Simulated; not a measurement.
# Mg_V in LiMgVO4 (Cmcm): charge-transition levels and formation energies, part 2 of 2

Wanted: the transition levels of a antisite in LiMgVO4 (Cmcm), from a cell of 56 host atoms with 1 V taken out and 1 Mg put in.

Place-levels on PBEsol runs: charge-transition levels and formation energies with image-charge correction and potential alignment at the atomic sites.

So far. Step 3 (Levels against the band edges, PBEsol): Under PBEsol the gap is 3.41 eV, (0/−1) 0.56, (−1/−2) 1.63, (−2/−3) 2.34 eV.

### Step 4. The same at the relaxations' own k-points

The relaxations' own energies give the levels at their sampling, for comparison.

The input, levels.relax_mesh.yaml:

```yaml
host:
  run: host.relax.run
  levels_from: { run: edges.relax.run }
states: [qm3.relax.run, qm2_M1.relax.run, qm1.relax.run, q0_M1.relax.run, qm1_M2.relax.run]
chemical_potentials:
  V:
    energy: -2885.290595
    dataset: "<sha256 of the dataset>"
  Mg:
    energy: -1912.053531
    dataset: "<sha256 of the dataset>"
```

Launch:

```bash
dft place-levels levels.relax_mesh.yaml -- --threads 4 --pin off --max-ram 7536MiB
```

Numbers of over 12 decimals in the logs are rounded to 6 here.

The log of the run:

```text
(0/-1) 0.572 eV above the valence edge, 2.842 eV under the conduction edge
(-1/-2) 1.644 eV above the valence edge, 1.770 eV under the conduction edge
(-2/-3) 2.311 eV above the valence edge, 1.104 eV under the conduction edge
formation energy of charge 0: +8.586 eV with the Fermi level at the valence edge
formation energy of charge -1: +9.158 eV with the Fermi level at the valence edge
formation energy of charge -2: +10.803 eV with the Fermi level at the valence edge
formation energy of charge -3: +13.113 eV with the Fermi level at the valence edge
  edges by pbesol of host.levels_from (edges.relax.run), its mesh sampled to repeats of 30.74 Å (the valence edge +0.112 eV and the conduction edge -0.045 eV from those of the host's own run), gap 3.414 eV; the host is sampled to repeats of 8.38 Å
[... the lines on each state left out ...]
```

Elapsed: 0.19 s, on 4 threads of Arm Neoverse V1, shared host.

Levels between neighbouring charges, in eV above the valence top:

|  | gap (eV) | (0/−1) | (−1/−2) | (−2/−3) |
| --- | --- | --- | --- | --- |
| one point at (¼, ¼, ¼) | 3.41 | 0.57 | 1.64 | 2.31 |
| a 2×2×2 shifted mesh | 3.41 | 0.56 | 1.63 | 2.34 |

Going from one point at (¼, ¼, ¼) to a 2×2×2 shifted mesh moves the levels that carry no band-filling term by up to 0.03 eV and formation energies against the elements by up to 0.02 eV.

### Step 5. Levels against the band edges, r2SCAN

r2SCAN on the same structure is run to see how far the result rests on the functional, though not on the errors that semilocal functionals share; the sampling changes too, to one point at (¼, ¼, ¼), so differences hold both changes.

The input, qm3.r2scan/input.yaml:

```yaml
crystal:
  checkpoint: "../qm3.relax.run"
  host: checkpoint
total_charge: -3
basis:
  ecutwfc: 500
  xc_grid: 2
hamiltonian:
  xc: r2scan
kpoints:
  mp_grid: { grid: [1, 1, 1], shift: [0.25, 0.25, 0.25] }
scf:
  occupations: { method: fermi_dirac, width: 0.01 }
  max_iter: 60
output:
  forces: true
  eigenvalues: true
  charged_corrections:
    epsilon: [3.63, 3.69, 3.6]
    static_epsilon: [12.15, 8.58, 7.38]
    defect_position: [0.697656, 0.552344, 0.447656]
  eigenstates: { localisation: true }
  populations: true
checkpoint:
  write: "../qm3.r2scan.run"
  compress: false
  write_wavefunctions: false
  write_every: 100000
```

Elapsed: 28 s, on 4 threads; peak memory 1.6 GiB; 1.8 min of CPU time.

The input, levels.r2scan.yaml:

```yaml
host:
  run: host.r2scan.run
  levels_from: { run: edges.r2scan.run }
states: [qm3.r2scan.run, qm2_M1.r2scan.run, qm1.r2scan.run, q0_M1.r2scan.run, qm1_M2.r2scan.run]
geometry_from:
  qm3.r2scan.run: qm3.relax.run
  qm2_M1.r2scan.run: qm2_M1.relax.run
  qm1.r2scan.run: qm1.relax.run
  q0_M1.r2scan.run: q0_M1.relax.run
  qm1_M2.r2scan.run: qm1_M2.relax.run
  host.r2scan.run: host.relax.run
chemical_potentials:
  V:
    energy: -2917.064977
    dataset: "<sha256 of the dataset>"
  Mg:
    energy: -1926.408907
    dataset: "<sha256 of the dataset>"
```

Launch:

```bash
dft place-levels levels.r2scan.yaml -- --threads 4 --pin off --max-ram 7536MiB
```

The log of the run:

```text
(0/-1) 0.861 eV above the valence edge, 2.921 eV under the conduction edge
(-1/-2) 2.315 eV above the valence edge, 1.466 eV under the conduction edge
(-2/-3) 2.587 eV above the valence edge, 1.194 eV under the conduction edge
formation energy of charge 0: +8.271 eV with the Fermi level at the valence edge
formation energy of charge -1: +9.131 eV with the Fermi level at the valence edge
formation energy of charge -2: +11.447 eV with the Fermi level at the valence edge
formation energy of charge -3: +14.034 eV with the Fermi level at the valence edge
  edges by r2scan of host.levels_from (edges.r2scan.run), its mesh sampled to repeats of 30.74 Å (the valence edge +0.112 eV and the conduction edge -0.043 eV from those of the host's own run), gap 3.782 eV; the host is sampled to repeats of 8.38 Å
[... the lines on each state left out ...]
```

Wall time 0.35 s (4 threads).

Under r2SCAN the gap is 3.78 eV, (0/−1) 0.86, (−1/−2) 2.32, (−2/−3) 2.59 eV.

### Step 6. A changed set-up

In this try the input is made faulty on purpose, to show what that does.

Another version of the file is tried.

levels.try0.yaml is levels.point.yaml with these lines changed:

```diff
-states: [qm3.point.run, qm2_M1.point.run, qm1.point.run, q0_M1.point.run, qm1_M2.point.run]
+states: [qm3.relax.run, qm2_M1.point.run, qm1.point.run, q0_M1.point.run, qm1_M2.point.run]
-  qm3.point.run: qm3.relax.run
```

Launch:

```bash
dft place-levels levels.try0.yaml -- --threads 4 --pin off --max-ram 7536MiB
```

The log of the run:

```text
Error: states: the states of charge -3 and -2 were not made alike: the mesh or its shifts (kpoints.further_shifts), scf.occupations
```

Run time: 0.53 s. Hardware: 4 threads of Arm Neoverse V1, shared host.

The change: a state from another k-mesh.

No levels were formed: the file was rejected.

### Step 7. Side by side

Levels between neighbouring charges, in eV above each run's own valence top:

|  | gap (eV) | (0/−1) | (−1/−2) | (−2/−3) | CPU time a state at this stage (restarts are quicker than cold starts) |
| --- | --- | --- | --- | --- | --- |
| PBEsol, 2×2×2 shifted mesh | 3.41 | 0.56 | 1.63 | 2.34 | 6.2 min |
| r2SCAN on PBEsol structures, (¼, ¼, ¼) | 3.78 | 0.86 | 2.32 | 2.59 | 5.3 min |

### Step 8. What came out

```
gap of the host                                                             : 3.41 eV (PBEsol)
level (0/minus 1)                                                           : 0.56 eV above the valence top
level (minus 1/minus 2)                                                     : 1.63 eV above the valence top
level (minus 2/minus 3)                                                     : 2.34 eV above the valence top
lowest of the charges placed, just above the valence top (0.02 eV)          : 0
lowest of the charges placed, just below the conduction bottom (0.02 eV)    : −3
lowest formation energy at mid-gap of the charges run, elemental references : 7.37 eV
```

In words: Of the charges placed (−3, −2, −1 and 0), the lowest changes at 0.56 eV (0/−1), 1.63 eV (−1/−2) and 2.34 eV (−2/−3) above the valence top, in a gap of 3.41 eV. (−2/−3) lies nearer to a band edge than the share of the finite-size correction in it (1.25 eV), and that correction holds for a localised charge alone. Charges above 0 and below −3 were not placed, so these runs say nothing of levels that involve them. States placed: 0 at 1 μB; −1 at 2 μB and 0 μB; −2 at 1 μB; −3 at 0 μB. Other spin states or structures, where not listed, weren't placed. Corrections reach 2.6 eV, so the cell is small for these charges and their levels are rough. Going from one point at (¼, ¼, ¼) to a 2×2×2 shifted mesh moves the levels that carry no band-filling term by up to 0.03 eV and formation energies against the elements by up to 0.02 eV. The program doubts the alignment of potentials for at least one state, a sign that the cell is small. Limits: the images are only 8.4 Å apart; PBEsol makes the gap too small and tends to spread out bound carriers; where a gas molecule sets a chemical potential or the host's formation energy, its binding is uncorrected.

[Logs are printed without paths, hosts, clocks, repeated set-up lines and the standing remarks that a program may print on its own settings, such as how far it seeks lower states.]

[Hosts, paths, dates, database ids (printed as entryN), source tags and the programs' standing remarks are cut or masked in the printed files.]

[Where a table of states has a column of steps, it counts the stored structures, which are thinned; the runs took as many ionic steps or more.]

[A defect's name tells the site on which it was built; relaxed atoms can leave that site.]

[For some hosts the program warned that the k-mesh of the response run may be too coarse for force constants and the static dielectric constant; such warnings are not shown here.]
